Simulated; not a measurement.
## K2TiF6 (P-3m1): V_K-H, q = 0

Aim: the structure, spin and electronic states of V_K-H in K2TiF6 (P-3m1) with charge 0. The model is a cell of 54 host atoms with 1 K taken out and 1 H put in.

Calculated with an electronic-structure code; plane-wave PAW DFT, PBEsol; relaxation and single points of a defect supercell.

### 1. The starting structure

The cell holds 54 atoms: 11 K, 6 Ti, 36 F and 1 H. Cell: a = 9.892 Å, b = 9.892 Å, c = 9.271 Å, α = 90.0°, β = 90.0°, γ = 120.0°. It derives from K2TiF6 (space group P-3m1). Nearest the centre at fractional (0.667, 0.667, 0.650): H54 at 1.78 Å, F41 at 2.81 Å, F44 at 2.81 Å, F37 at 2.81 Å, F49 at 2.88 Å, F47 at 2.88 Å, F51 at 2.88 Å, F50 at 2.88 Å.

The host's dielectric constants go in as inputs: (2.35, 2.35, 2.30) for the electrons alone, (9.46, 9.46, 10.69) with the ions, from a response run on this crystal (DFPT, PBEsol) at that run's own cell.

The cell's shortest repeat is 9.3 Å.

### 2. Relaxation, PBEsol

Each atom starts 0.05 Å or so off its site in a random direction: a symmetric start keeps its symmetry, and would miss off-centre moves and Jahn–Teller distortions. Forces are taken at one point at (¼, ¼, ¼).

File q0.relax/input.yaml:

```yaml
crystal:
  lattice:
    - [8.56710139, 4.94621829, 0.0]
    - [-8.56710139, 4.94621829, 0.0]
    - [0.0, 0.0, 9.27079575]
  atoms:
    - { symbol: K, position: [0.0, 0.66666667, 0.34990606] }
    - { symbol: K, position: [0.33333333, 0.33333333, 0.34990606] }
    - { symbol: K, position: [0.66666667, 0.0, 0.34990606] }
    - { symbol: K, position: [0.0, 0.33333333, 0.15009394] }
    - { symbol: K, position: [0.33333333, 0.0, 0.15009394] }
    - { symbol: K, position: [0.66666667, 0.66666667, 0.15009394] }
    - { symbol: Ti, position: [0.0, 0.0, 0.0] }
    - { symbol: Ti, position: [0.33333333, 0.66666667, 0.0] }
    - { symbol: Ti, position: [0.66666667, 0.33333333, 0.0] }
    - { symbol: F, position: [0.15707123, 0.0, 0.38727706] }
    - { symbol: F, position: [0.49040457, 0.66666667, 0.38727706] }
    - { symbol: F, position: [0.8237379, 0.33333333, 0.38727706] }
    - { symbol: F, position: [0.0, 0.15707123, 0.38727706] }
    - { symbol: F, position: [0.33333333, 0.8237379, 0.38727706] }
    - { symbol: F, position: [0.66666667, 0.49040457, 0.38727706] }
    - { symbol: F, position: [0.1762621, 0.50959543, 0.38727706] }
    - { symbol: F, position: [0.50959543, 0.1762621, 0.38727706] }
    - { symbol: F, position: [0.84292877, 0.84292877, 0.38727706] }
    - { symbol: F, position: [0.15707123, 0.15707123, 0.11272294] }
    - { symbol: F, position: [0.49040457, 0.8237379, 0.11272294] }
    - { symbol: F, position: [0.8237379, 0.49040457, 0.11272294] }
    - { symbol: F, position: [0.1762621, 0.66666667, 0.11272294] }
    - { symbol: F, position: [0.50959543, 0.33333333, 0.11272294] }
    - { symbol: F, position: [0.84292877, 0.0, 0.11272294] }
    - { symbol: F, position: [0.0, 0.84292877, 0.11272294] }
    - { symbol: F, position: [0.33333333, 0.50959543, 0.11272294] }
    - { symbol: F, position: [0.66666667, 0.1762621, 0.11272294] }
    - { symbol: K, position: [0.0, 0.66666667, 0.84990606] }
    - { symbol: K, position: [0.33333333, 0.33333333, 0.84990606] }
    - { symbol: K, position: [0.66666667, 0.0, 0.84990606] }
    - { symbol: K, position: [0.0, 0.33333333, 0.65009394] }
    - { symbol: K, position: [0.33333333, 0.0, 0.65009394] }
    - { symbol: Ti, position: [0.0, 0.0, 0.5] }
    - { symbol: Ti, position: [0.33333333, 0.66666667, 0.5] }
    - { symbol: Ti, position: [0.66666667, 0.33333333, 0.5] }
    - { symbol: F, position: [0.15707123, 0.0, 0.88727706] }
    - { symbol: F, position: [0.49040457, 0.66666667, 0.88727706] }
    - { symbol: F, position: [0.8237379, 0.33333333, 0.88727706] }
    - { symbol: F, position: [0.0, 0.15707123, 0.88727706] }
    - { symbol: F, position: [0.33333333, 0.8237379, 0.88727706] }
    - { symbol: F, position: [0.66666667, 0.49040457, 0.88727706] }
    - { symbol: F, position: [0.1762621, 0.50959543, 0.88727706] }
    - { symbol: F, position: [0.50959543, 0.1762621, 0.88727706] }
    - { symbol: F, position: [0.84292877, 0.84292877, 0.88727706] }
    - { symbol: F, position: [0.15707123, 0.15707123, 0.61272294] }
    - { symbol: F, position: [0.49040457, 0.8237379, 0.61272294] }
    - { symbol: F, position: [0.8237379, 0.49040457, 0.61272294] }
    - { symbol: F, position: [0.1762621, 0.66666667, 0.61272294] }
    - { symbol: F, position: [0.50959543, 0.33333333, 0.61272294] }
    - { symbol: F, position: [0.84292877, 0.0, 0.61272294] }
    - { symbol: F, position: [0.0, 0.84292877, 0.61272294] }
    - { symbol: F, position: [0.33333333, 0.50959543, 0.61272294] }
    - { symbol: F, position: [0.66666667, 0.1762621, 0.61272294] }
    - { symbol: H, position: [0.666667, 0.555108, 0.801016] }
  host:
    repeats: [1, 1, 2]
    atoms:
      - { symbol: K, position: [0.0, 0.66666667, 0.69981213] }
      - { symbol: K, position: [0.33333333, 0.33333333, 0.69981213] }
      # ... 25 more atoms of the perfect host
basis:
  ecutwfc: 420
  xc_grid: 2
hamiltonian:
  xc: pbesol
kpoints:
  mp_grid: { grid: [1, 1, 1], shift: [0.25, 0.25, 0.25] }
scf:
  occupations: { method: fixed }
  max_iter: 80
output:
  forces: true
  charged_corrections:
    epsilon: [2.35, 2.35, 2.3]
    static_epsilon: [9.46, 9.46, 10.69]
    defect_position: [0.666667, 0.666667, 0.650094]
relax:
  f_tol: 0.02
  max_steps: 80
  random_displacement: { amplitude: 0.05, seed: 3627 }
checkpoint:
  write: "../q0.relax.run"
  compress: false
  write_wavefunctions: true
  write_every: 100000
```

The run is started by

```bash
dft run input.yaml --threads 4 --pin off --max-ram 7536MiB --backend cpu --events-out ev --progress --plain --runs-dir out
```

Numbers of over 12 decimals in the logs are rounded to 6 here.

What it wrote:

```text
[... repeated set-up lines and file paths are left out, and long positions are rounded to six places ...]
Engine: dft, aarch64-unknown-linux-gnu
Pseudopotentials: kind: paw
Pseudopotential: K, paw, valence charge 9, recommended cutoff 420 eV (normal), K.paw
Pseudopotential: Ti, paw, valence charge 12, recommended cutoff 420 eV (normal), Ti.paw
Pseudopotential: F, paw, valence charge 7, recommended cutoff 420 eV (normal), F.paw
Pseudopotential: H, paw, valence charge 1, recommended cutoff 420 eV (normal), H.paw
Functional definition: PBEsol
  exchange = pbesol_x
  correlation = pbesol_c
Crystal: 54 atoms, lattice volume = 785.695 Å³
Basis set: ecut = 420 eV, 15427 PW (Γ), exchange–correlation on 144×144×128 points (8 copies of the dense FFT grid, shifted against one another)
Bands: 266, of which v1, the nominal top of the filled ones, is band 212 counted from 1 (211 counted from 0)
Symmetry: 1 space group operations
k-points: 1
Non-local potential: K, projectors of the file, l = 0: 3, l = 1: 2, l = 2: 2
Non-local potential: Ti, projectors of the file, l = 0: 3, l = 1: 2, l = 2: 3, l = 3: 1
Non-local potential: F, projectors of the file, l = 0: 2, l = 1: 2, l = 2: 1
Non-local potential: H, projectors of the file, l = 0: 2, l = 1: 1
PAW form: soft (Blöchl's): semilocal exchange-correlation on the pseudo side does not see the compensation charge
PAW frozen core: K, regenerated for the run's functional, and the local potential with it (the file was generated under x = pbe(κ = 0.804, μ = 0.219515), c = pbe(β = 0.066725))
PAW frozen core: Ti, regenerated for the run's functional, and the local potential with it (the file was generated under x = pbe(κ = 0.804, μ = 0.219515), c = pbe(β = 0.066725))
PAW frozen core: F, regenerated for the run's functional, and the local potential with it (the file was generated under x = pbe(κ = 0.804, μ = 0.219515), c = pbe(β = 0.066725))
PAW one-centre angular grid: K, 110 points (default); XC on 64 Gauss nodes
PAW one-centre angular grid: Ti, 590 points (default); XC on 64 Gauss nodes
PAW one-centre angular grid: F, 110 points (default); XC on 64 Gauss nodes
PAW one-centre angular grid: H, 110 points (default); XC on 64 Gauss nodes
Initial density: superposition of atomic densities (neutral atoms: chi_scale 0, normalization atom), corrected by the library's trained network
Initial wavefunctions: pseudopotential atomic-orbital guess
Functional: x = pbesol(κ = 0.804, μ = 0.123457), c = pbesol(β = 0.046)
SCF iter   1: F=—  HF=-60422.269135 eV  |F-HF|=—  |Δ(HF+E_count)|=         —  Δρ=1.33e-2  dr2=9.80e-1  ethr=1.77e-3  ⟨swp⟩=4.0  Hψ=858  notcnv=0  defer=45
preconditioner: auto → Resta (q_TF=auto, 2.462 Å⁻¹)  ε∞=3.7  [insulator: Δε(μ)=3.350 eV  Ē_g=15.699 eV  n_scr=198 (ndim 8)  ℏωp=25.7 eV  f_vac=0.100  ε∞_Penn≈3.7]
SCF iter   2: F=—  HF=-60422.061622 eV  |F-HF|=—  |Δ(HF+E_count)|=   2.08e-1  Δρ=5.24e-3  dr2=1.96e-1  ethr=2.31e-4  ⟨swp⟩=2.0  Hψ=461  notcnv=0  defer=52
SCF iter   3: F=—  HF=-60422.023168 eV  |F-HF|=—  |Δ(HF+E_count)|=   3.85e-2  Δρ=1.39e-3  dr2=1.79e-2  ethr=4.62e-5  ⟨swp⟩=3.0  Hψ=330  notcnv=0  defer=52
SCF iter   4: F=—  HF=-60422.020414 eV  |F-HF|=—  |Δ(HF+E_count)|=   2.75e-3  Δρ=5.50e-4  dr2=3.72e-3  ethr=4.22e-6  ⟨swp⟩=2.0  Hψ=399  notcnv=0  defer=52
SCF iter   5: F=—  HF=-60422.020373 eV  |F-HF|=—  |Δ(HF+E_count)|=   4.11e-5  Δρ=5.51e-4  dr2=2.50e-3  ethr=8.77e-7  ⟨swp⟩=2.0  Hψ=435  notcnv=0  defer=50
SCF iter   6: F=—  HF=-60422.019916 eV  |F-HF|=—  |Δ(HF+E_count)|=   4.57e-4  Δρ=1.15e-4  dr2=1.50e-4  ethr=5.89e-7  ⟨swp⟩=2.0  Hψ=435  notcnv=0  defer=49
SCF iter   7: F=—  HF=-60422.019949 eV  |F-HF|=—  |Δ(HF+E_count)|=   3.28e-5  Δρ=1.11e-4  dr2=7.28e-5  ethr=3.55e-8  ⟨swp⟩=2.0  Hψ=398  notcnv=0  defer=49
SCF iter   8: F=-60422.019937 eV  HF=-60422.019936 eV  |F-HF|=9.28e-7  |Δ(HF+E_count)|=   1.23e-5  Δρ=2.21e-5  dr2=3.93e-6  ethr=2.36e-9  ⟨swp⟩=3.0  Hψ=868  notcnv=0
SCF 1 converged in 8 iterations: F = -60422.019937 eV  dr2 = 3.93e-6
  greatest PAW one-centre occupation: 0.999 electrons in one spin orbital (limit 2), on the Ti atom at site 6 (counted from 0), in its partial waves of l = 0
relax step   1: F+E_penalty+E_count = -60422.01993721 eV  Δ(F+E_penalty+E_count) = +0.000e0 eV  max|allowed force component| = 2.872e0 eV/Å  Δτ_max = 0.0000 Å  (8 SCF iters, dr2 threshold 1.00e-5 eV, accepted)
[... the SCF cycles and remarks between the steps are left out from here to the last step ...]
relax step   2: F+E_penalty+E_count = -60423.05247069 eV  Δ(F+E_penalty+E_count) = -1.033e0 eV  max|allowed force component| = 1.832e0 eV/Å  Δτ_max = 0.1950 Å  (7 SCF iters, dr2 threshold 1.00e-4 eV, accepted)
relax step   3: F+E_penalty+E_count = -60423.44667496 eV  Δ(F+E_penalty+E_count) = -3.942e-1 eV  max|allowed force component| = 8.198e-1 eV/Å  Δτ_max = 0.1817 Å  (7 SCF iters, dr2 threshold 1.00e-4 eV, accepted)
relax step   4: F+E_penalty+E_count = -60423.60114247 eV  Δ(F+E_penalty+E_count) = -1.545e-1 eV  max|allowed force component| = 8.131e-1 eV/Å  Δτ_max = 0.2000 Å  (8 SCF iters, dr2 threshold 1.00e-4 eV, accepted)
relax step   5: F+E_penalty+E_count = -60423.67605123 eV  Δ(F+E_penalty+E_count) = -7.491e-2 eV  max|allowed force component| = 2.420e0 eV/Å  Δτ_max = 0.1948 Å  (6 SCF iters, dr2 threshold 1.00e-4 eV, accepted)
relax step   6: F+E_penalty+E_count = -60423.80395491 eV  Δ(F+E_penalty+E_count) = -1.279e-1 eV  max|allowed force component| = 8.461e-1 eV/Å  Δτ_max = 0.1949 Å  (6 SCF iters, dr2 threshold 1.00e-4 eV, accepted)
relax step   7: F+E_penalty+E_count = -60423.91408954 eV  Δ(F+E_penalty+E_count) = -1.101e-1 eV  max|allowed force component| = 5.808e-1 eV/Å  Δτ_max = 0.2000 Å  (6 SCF iters, dr2 threshold 8.75e-5 eV, accepted)
relax step   8: F+E_penalty+E_count = -60424.05498067 eV  Δ(F+E_penalty+E_count) = -1.409e-1 eV  max|allowed force component| = 3.561e-1 eV/Å  Δτ_max = 0.1952 Å  (7 SCF iters, dr2 threshold 4.12e-5 eV, accepted)
relax step   9: F+E_penalty+E_count = -60424.19010941 eV  Δ(F+E_penalty+E_count) = -1.351e-1 eV  max|allowed force component| = 5.399e-1 eV/Å  Δτ_max = 0.1948 Å  (7 SCF iters, dr2 threshold 4.77e-5 eV, accepted)
relax step  10: F+E_penalty+E_count = -60424.19057925 eV  Δ(F+E_penalty+E_count) = -4.698e-4 eV  max|allowed force component| = 4.223e-1 eV/Å  Δτ_max = 0.1183 Å  (7 SCF iters, dr2 threshold 1.00e-4 eV, accepted)
relax step  11: F+E_penalty+E_count = -60424.23614977 eV  Δ(F+E_penalty+E_count) = -4.557e-2 eV  max|allowed force component| = 3.400e-1 eV/Å  Δτ_max = 0.0655 Å  (6 SCF iters, dr2 threshold 1.00e-4 eV, accepted)
relax step  12: F+E_penalty+E_count = -60424.22301720 eV  Δ(F+E_penalty+E_count) = +1.313e-2 eV  max|allowed force component| = 2.118e-1 eV/Å  Δτ_max = 0.1541 Å  (7 SCF iters, dr2 threshold 7.07e-5 eV, rejected (line search))
relax step  13: F+E_penalty+E_count = -60424.25069232 eV  Δ(F+E_penalty+E_count) = -1.454e-2 eV  max|allowed force component| = 8.548e-2 eV/Å  Δτ_max = 0.0478 Å  (11 SCF iters, accepted)
relax step  14: F+E_penalty+E_count = -60424.25310232 eV  Δ(F+E_penalty+E_count) = -2.410e-3 eV  max|allowed force component| = 2.475e-2 eV/Å  Δτ_max = 0.0218 Å  (8 SCF iters, dr2 threshold 4.62e-7 eV, accepted)
SCF iter   1: F=—  HF=-60424.254299 eV  |F-HF|=—  |Δ(HF+E_count)|=         —  Δρ=8.71e-4  dr2=3.06e-3  ethr=1.13e-5  ⟨swp⟩=5.0  Hψ=542  notcnv=0  defer=52
SCF iter   2: F=—  HF=-60424.253533 eV  |F-HF|=—  |Δ(HF+E_count)|=   7.67e-4  Δρ=4.04e-4  dr2=5.86e-4  ethr=7.21e-7  ⟨swp⟩=2.0  Hψ=397  notcnv=0  defer=51
SCF iter   3: F=—  HF=-60424.253450 eV  |F-HF|=—  |Δ(HF+E_count)|=   8.31e-5  Δρ=1.26e-4  dr2=8.26e-5  ethr=1.38e-7  ⟨swp⟩=2.0  Hψ=392  notcnv=0  defer=48
SCF iter   4: F=—  HF=-60424.253478 eV  |F-HF|=—  |Δ(HF+E_count)|=   2.78e-5  Δρ=4.66e-5  dr2=1.24e-5  ethr=1.95e-8  ⟨swp⟩=2.0  Hψ=395  notcnv=0  defer=48
SCF iter   5: F=—  HF=-60424.253478 eV  |F-HF|=—  |Δ(HF+E_count)|=   6.04e-7  Δρ=2.58e-5  dr2=4.79e-6  ethr=2.93e-9  ⟨swp⟩=3.0  Hψ=395  notcnv=0  defer=48
SCF iter   6: F=—  HF=-60424.253478 eV  |F-HF|=—  |Δ(HF+E_count)|=   6.67e-7  Δρ=7.73e-6  dr2=5.20e-7  ethr=1.13e-9  ⟨swp⟩=2.0  Hψ=393  notcnv=0  defer=48
SCF iter   7: F=—  HF=-60424.253478 eV  |F-HF|=—  |Δ(HF+E_count)|=   1.77e-7  Δρ=6.00e-6  dr2=2.28e-7  ethr=2.36e-11  ⟨swp⟩=4.0  Hψ=800  notcnv=0
SCF iter   8: F=-60424.253478 eV  HF=-60424.253478 eV  |F-HF|=7.44e-9  |Δ(HF+E_count)|=   1.62e-8  Δρ=1.41e-6  dr2=1.71e-8  ethr=2.36e-11  ⟨swp⟩=4.0  Hψ=796  notcnv=0
SCF 15 converged in 8 iterations: F = -60424.253478 eV  dr2 = 1.71e-8
relax step  15: F+E_penalty+E_count = -60424.25347768 eV  Δ(F+E_penalty+E_count) = -3.754e-4 eV  max|allowed force component| = 4.759e-3 eV/Å  Δτ_max = 0.0135 Å  (8 SCF iters, accepted)
NSCF: frozen V_eff on 1 k-points
the band table was solved once a step of the walk had ended and its energy, with any forces and stress, was formed, with the checks that follow a solve (1143 applications of the Hamiltonian). They found nothing against the state; [...]
SCF converged after 8 iterations
Free energy (F): -60424.253478 eV
Harris-Foulkes:  -60424.253478 eV  (|F-HF|=7.44e-9)
Internal energy: -60424.253478 eV  (E = F + TS)
E sigma→0 (E₀):  -60424.253478 eV
Fermi energy:    1.418985 eV
--- Per-component energies (eV) ---
  E_band       = -4102.662533
  E_kinetic    = 11856.556823
  E_local      = -37455.384391  (includes V_loc(G=0)·N_el)
  E_nonlocal   = 2818.651418
  E_hartree    = 14279.449891
  E_xc         = -4896.640879
  E_vxc        = -6202.355295  (∫ρ·V_xc dr)
  E_paw        = -21462.887238  (= ΣΔE_a)
  E_vpaw       = -3679.103064  (= ΣTr[D̂ρ^β])
  E_aug_tail   = 0.072164  (compensation charges beyond the density's cutoff)
  E_ewald      = -25567.622243
  E_core_change = 3.550978  (= ΣΔE_core)
  E_smearing   = -0.000000  (= −TS)
  E_closure    = 0.000000  (closes the sum)
  Σ components = -60424.253478   (vs F -60424.253478, Δ=0.00e0)
--- Forces (eV/Å), atoms counted from 1 ---
  atom   1  K     -0.00044338    -0.00121811    -0.00160218
  atom   2  K      0.00064410    -0.00009467    -0.00119680
  [... 34 atoms left out ...]
  atom  37  F     -0.00024433     0.00070924    -0.00068814
  [... 3 atoms left out ...]
  atom  41  F      0.00126270     0.00280751    -0.00281361
  [... 2 atoms left out ...]
  atom  44  F     -0.00069414     0.00023143    -0.00032847
  [... 1 atom left out ...]
  atom  46  F     -0.00039887    -0.00036867     0.00037521
  atom  47  F     -0.00242052    -0.00174534    -0.00292446
  [... 1 atom left out ...]
  atom  49  F     -0.00040409     0.00019753    -0.00042333
  atom  50  F     -0.00014252    -0.00084923    -0.00064137
  atom  51  F     -0.00050369     0.00049820     0.00041427
  atom  52  F      0.00050937    -0.00033753    -0.00020879
  [... 1 atom left out ...]
  atom  54  H      0.00084284     0.00043196     0.00267356
  max |Σ_I F_I| component: 3.61e-5 eV/Å
--- Band table (eV) ---
  k-point 0: bands = ["-53.9488", "-53.9143", "-53.5090", "-53.4871", [... 258 left out ...] "12.7655", "12.7991", "12.8497", "12.8872"]
--- Relaxed structure (15 steps of the walk, 14 accepted, 0 SCFs on fresh bases) ---
  F+E_penalty+E_count = -60424.25347768 eV   max|allowed force component| = 4.759e-3 eV/Å
  atoms:
    - { symbol: K, position: [0.003793, 0.679139, 0.356918] }
    - { symbol: K, position: [0.320961, 0.338863, 0.361080] }
    [... 34 atoms left out ...]
    - { symbol: F, position: [0.488052, 0.662136, 0.904675] }
    [... 3 atoms left out ...]
    - { symbol: F, position: [0.666249, 0.474971, 0.844237] }
    [... 2 atoms left out ...]
    - { symbol: F, position: [0.851073, 0.843468, 0.901934] }
    [... 1 atom left out ...]
    - { symbol: F, position: [0.476716, 0.828189, 0.616596] }
    - { symbol: F, position: [0.786547, 0.486007, 0.630595] }
    [... 1 atom left out ...]
    - { symbol: F, position: [0.487097, 0.305842, 0.594864] }
    - { symbol: F, position: [0.842975, 0.006186, 0.612687] }
    - { symbol: F, position: [0.010470, 0.850488, 0.616105] }
    - { symbol: F, position: [0.318472, 0.505909, 0.615172] }
    [... 1 atom left out ...]
    - { symbol: H, position: [0.719528, 0.478296, 0.736086] }
```

Wall time 2.7 min (4 threads of Arm Neoverse V1, shared host); peak memory 1.5 GiB.

The steps of the relaxation:

```csv
step,energy less that of the first step (eV),largest force component (eV/Å)
1,0.0000,2.8724
2,-1.0325,1.8320
3,-1.4267,0.8198
4,-1.5812,0.8131
5,-1.6561,2.4197
6,-1.7840,0.8461
7,-1.8942,0.5808
8,-2.0350,0.3561
9,-2.1702,0.5399
10,-2.1706,0.4223
11,-2.2162,0.3400
12,-2.2031,0.2118
13,-2.2308,0.0855
14,-2.2332,0.0248
15,-2.2335,0.0048
```

Relaxation step 12 was tried and not accepted.

The atoms that moved most (Å, from the sites as typed, ahead of the random displacement, the mean shift of all atoms taken out):

```csv
atom,dx,dy,dz,length
H54,1.112,-0.114,-0.602,1.270
F41,0.130,-0.074,-0.399,0.426
F47,-0.280,-0.202,0.166,0.383
K30,0.287,-0.173,-0.146,0.366
F23,-0.048,0.089,-0.283,0.300
F49,0.044,-0.243,-0.166,0.297
F12,-0.148,0.212,0.097,0.276
F21,-0.145,0.050,-0.212,0.262
```

The largest force component ends at 0.0048 eV/Å, within the tolerance of 0.02 eV/Å. The energy fell by 2.23 eV, counted from the randomly displaced start.

The atoms nearest to the centre after the run:

```csv
atom,distance (Å)
H54,2.314
F47,2.599
F41,2.613
F50,2.930
F37,2.935
F44,2.941
F51,2.965
F52,3.003
F46,3.030
F18,3.044
F11,3.047
```

Neighbours of the added atoms: H54: F41 1.13, F47 1.16, F49 2.45 Å.

Among the atoms that came to bonding distance: F47–H54 1.16 Å (from 2.62).

[end of part 1 of 2]

[Logs are printed without paths, hosts, clocks, repeated set-up lines and the standing remarks that a program may print on its own settings, such as how far it seeks lower states.]

[Hosts, paths, dates, database ids (printed as entryN), source tags and the programs' standing remarks are cut or masked in the printed files.]

[A defect's name tells the site on which it was built; relaxed atoms can leave that site.]

[For some hosts the program warned that the k-mesh of the response run may be too coarse for force constants and the static dielectric constant; such warnings are not shown here.]
